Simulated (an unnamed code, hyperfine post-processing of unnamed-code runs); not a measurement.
# Fermi-contact shifts in Li2MnBr4, part 2 of 2

Wanted: contact shifts and dipolar anisotropies of 7Li and 81Br in paramagnetic Li2MnBr4 at 320 K.

DFT, PBEsol+U, plane-wave PAW, default files, collinear spin, scalar-relativistic.

So far. Step 2 (The ferromagnetic state): Spin density in the ab plane at fractional z = 0.499, with atoms of Br and Li within 0.2 Å of it.

### Step 3. One ion reversed at a time

Above the ordering point the moments are not free: their couplings set the Weiss constant, which scales every shift. Reversing one ion measures these couplings, and shows at once how much of each shift that ion sends.

Contents of input.yaml:

```yaml
crystal:
  lattice:
    - [-11.068856, 0.0, 0.0]
    - [0.0, 0.0, -5.539318]
    - [2.767214, -5.473449, 2.769659]
  atoms:
    - { symbol: Br, position: [0.0, 0.4931900071, 0.0] }
    - { symbol: Br, position: [0.5, 0.4931900071, 0.0] }
    - { symbol: Br, position: [0.25, 0.9981834832, 0.0] }
    - { symbol: Br, position: [0.75, 0.9981834832, 0.0] }
    - { symbol: Br, position: [0.1308686982, 0.2583999418, 0.5234749202] }
    - { symbol: Br, position: [0.6308686982, 0.2583999418, 0.5234749202] }
    - { symbol: Br, position: [0.3691313018, 0.7349250216, 0.4765250798] }
    - { symbol: Br, position: [0.8691313018, 0.7349250216, 0.4765250798] }
    - { symbol: Mn, position: [0.25, 0.5066158683, 0.0], spin: -4.5 }
    - { symbol: Mn, position: [0.75, 0.5066158683, 0.0], spin: 4.5 }
    - { symbol: Li, position: [0.1252394314, 0.7464476514, 0.5009576247] }
    - { symbol: Li, position: [0.6252394314, 0.7464476514, 0.5009576247] }
    - { symbol: Li, position: [0.3747605686, 0.2454900267, 0.4990423753] }
    - { symbol: Li, position: [0.8747605686, 0.2454900267, 0.4990423753] }
magnetization:
  spin_polarized: true
kpoints:
  mp_grid: { grid: [2, 4, 4] }
scf:
  lower_state_search: "off"
  occupations: { method: fermi_dirac, width: 0.02 }
hamiltonian:
  xc: pbesol
  hubbard: [{ species: Mn, l: d, u_eff: 3.9 }]
output:
  efg:
    contact_densities: true
    quadrupole_moments_barn: { Br: 0.2579, Mn: 0.33, Li: -0.0401 }
  forces: false
```

Launch:

```
$ dft run input.yaml --threads 4 --pin off --max-ram 8192MiB --backend cpu --events-out ev --progress --plain --runs-dir out
```

The program printed:

```text
[a pick of lines, long numbers rounded; other set-up, energy and force rows are left out]
[...]
atom   1  Br V_zz =   +20.887231   η = 0.9970   by run symmetry: allowed   C_q = +130.2527 MHz
[...]
atom   2  Br V_zz =   +20.887231   η = 0.9970   by run symmetry: allowed   C_q = +130.2527 MHz
[...]
atom   3  Br V_zz =   -20.859971   η = 0.9853   by run symmetry: allowed   C_q = -130.0827 MHz
[...]
atom   4  Br V_zz =   -20.859978   η = 0.9853   by run symmetry: allowed   C_q = -130.0827 MHz
[...]
atom   5  Br V_zz =    +6.137388   η = 0.0011   by run symmetry: allowed   C_q = +38.2727 MHz
[...]
atom   6  Br V_zz =    +6.137387   η = 0.0011   by run symmetry: allowed   C_q = +38.2727 MHz
[...]
atom   7  Br V_zz =    +6.137388   η = 0.0011   by run symmetry: allowed   C_q = +38.2727 MHz
[...]
atom   8  Br V_zz =    +6.137387   η = 0.0011   by run symmetry: allowed   C_q = +38.2727 MHz
[...]
atom   9  Mn V_zz =    -3.752116   η = 0.0127   by run symmetry: allowed   C_q = -29.9395 MHz
[...]
atom  10  Mn V_zz =    -3.752113   η = 0.0127   by run symmetry: allowed   C_q = -29.9395 MHz
[...]
atom  11  Li V_zz =    -0.028340   η = 0.0345   by run symmetry: allowed   C_q = +0.0275 MHz
[...]
atom  12  Li V_zz =    -0.028340   η = 0.0345   by run symmetry: allowed   C_q = +0.0275 MHz
[...]
atom  13  Li V_zz =    -0.028340   η = 0.0345   by run symmetry: allowed   C_q = +0.0275 MHz
[...]
atom  14  Li V_zz =    -0.028340   η = 0.0345   by run symmetry: allowed   C_q = +0.0275 MHz
[...]
Occupation matrices written to <dir>
```

The job ended after 18 s (4 threads of Arm Neoverse V2, shared host; peak memory 1.2 GiB).

The parallel state has -30456.1259 eV at zero smearing. Each flip reverses one ion with all its periodic images. It gives an energy and, by half the change of the contact field, the share of that set of ions in each shift at 320 K (ppm; atoms of one site can get unlike shares):

```
atom reversed  energy (eV)  change (meV)        Li  Br(1)         Br(2)         Br(3)
          Mn9  -30456.1452         -19.3  76 / 226  31500  1980 / 60600  1390 / 20800
```

In mean-field theory Θ = ΔE (S + 1) / (6 S k_B): Θ = -52 K. Couplings between an ion and its own images are missing, and in this cell images lie no farther than 1.2 times the shortest distance between magnetic ions, so couplings that may matter are lost and this Θ is not relied on. Θ = 0 is used for the shifts.

### Step 4. Cost against result

Spin transfer to the ligands hangs on how far the functional delocalises the open shell, so other levels show how much the fields depend on it.

Contact fields (T) with all moments parallel; times on 4 threads of Arm Neoverse V2, shared host. PBE0 ran on a 2×3×3 mesh, against 2×4×4 for the first row.

```
              level  moment (μB)     time      Li  Br(1)  Br(2)  Br(3)
PBEsol +U Mn 3.9 eV        10.00     22 s  0.0616   12.9   12.8   4.54
PBEsol +U Mn 2.5 eV        10.00     20 s  0.0696   13.9   13.8   4.75
     LDA +U Mn 5 eV        10.00     17 s  0.0575   11.1   11.0   3.89
               PBE0        10.00  2.4 min  0.0584   14.2   14.1   4.91
```

### Step 5. From fields to shifts

The shift is δ = B · g μB (S + 1) / (3 k_B (T − Θ)) with g = 2; at 320 K and Θ = 0 K one tesla gives 4898 ppm. The anisotropy is a sum over point dipoles on the Mn ions, scaled alike; on atoms bound to Mn, spin in their own p shell adds an anisotropy that this leaves out.

```
 site  nucleus  δ_iso (ppm)  with the calculated Θ  reduced anisotropy (ppm)  asymmetry
   Li      7Li          302                    259                       573       0.01
Br(1)     81Br        63000                  54200                      3930       0.02
Br(2)     81Br        62600                  53800                      3940       0.02
Br(3)     81Br        22200                  19100                      2450       0.00
```

The reduced anisotropy is δ_zz − δ_iso, with zz the principal value farthest from δ_iso. The Weiss constant adds its own doubt: exchange couplings from semilocal functionals with a U can miss even their sign, and a Θ lower by 100 K would lower every shift by 24 %.

### Step 6. A run that failed

One trial run was spoilt on purpose (too few bands).

Edit input.yaml of step 3 so:

```diff
@@ -14,4 +14,4 @@
     - { symbol: Br, position: [0.8691313018, 0.7349250216, 0.4765250798] }
-    - { symbol: Mn, position: [0.25, 0.5066158683, 0.0], spin: -4.5 }
-    - { symbol: Mn, position: [0.75, 0.5066158683, 0.0], spin: 4.5 }
+    - { symbol: Mn, position: [0.25, 0.5066158683, 0.0], spin: 5.0 }
+    - { symbol: Mn, position: [0.75, 0.5066158683, 0.0], spin: 5.0 }
     - { symbol: Li, position: [0.1252394314, 0.7464476514, 0.5009576247] }
@@ -26,3 +26,5 @@
   lower_state_search: "off"
-  occupations: { method: fermi_dirac, width: 0.02 }
+  occupations: { method: fermi_dirac, width: 0.3 }
+  n_extra_bands: 0
+  max_iter: 100
 hamiltonian:
@@ -34,2 +36,2 @@
     quadrupole_moments_barn: { Br: 0.2579, Mn: 0.33, Li: -0.0401 }
-  forces: false
+  forces: true
```

The program printed:

```text
Error: inconsistent input (scf.n_extra_bands): n_bands = 49 cannot host the net starting moment |Σ_I m_I| = 10.0000 μB: with N_el = 98 the majority spin channel must hold (N_el + |M|)/2 = 54.0000 electrons at no more than one per band — at least 54 bands (49 bands cap the reachable moment at 2·n_bands − N_el = 0.0000 μB); raise scf.n_extra_bands until at least 54 bands are solved (omitted, it auto-derives to 75)
```

Wall time 0.1 s (4 threads); peak memory 0.11 GiB.

The program refused it. It gives no fields.

### Step 7. Summary of results

* spin of Mn: 2.50
* Weiss constant, mean field (rough, not used): -52 K
* 7Li contact shift at 320 K, Θ = 0 K: 302 ppm
* 81Br contact shift at 320 K, Θ = 0 K: 63000, 62600, 22200 ppm

**Reading.** At 320 K the Mn moments shift 7Li on Li by 302 ppm, 81Br on Br(1) by 63000 ppm, 81Br on Br(2) by 62600 ppm and 81Br on Br(3) by 22200 ppm, scaled with a pure Curie law. No measured Weiss constant is at hand, and the one from single flips is too rough to scale with, so the shifts are given for a pure Curie law; each 30 K of Θ would move them by about 9 %. The flip reverses only 2 of the 4 nearest couplings; if all are alike and farther ones are small, Θ would be near -105 K, and at 320 K every shift would be 0.75 times the value at Θ = 0. The calculated Θ of -52 K would multiply them by 0.86. Over the levels shown that keep the moment, the field at Li runs from 0.0575 T (LDA +U Mn 5 eV) to 0.0696 T (PBEsol +U Mn 2.5 eV). 1 further run of this session (trial settings, or flips that did not finish) is not shown. All this holds only well above the ordering temperature and the strongest exchange, neither of which is computed. The orbital (chemical) shift and the pseudocontact shift from g anisotropy are not included. The dipole sum is for a spherical crystallite; bulk susceptibility, which broadens real lines, and quadrupolar couplings are left out.

[Logs are printed without paths, hosts, clocks, repeated set-up lines and the standing remarks that a program may print on its own settings, such as how far it seeks lower states.]

[Hosts, paths, dates, database ids (printed as entryN), source tags and the programs' standing remarks are cut or masked in the printed files.]
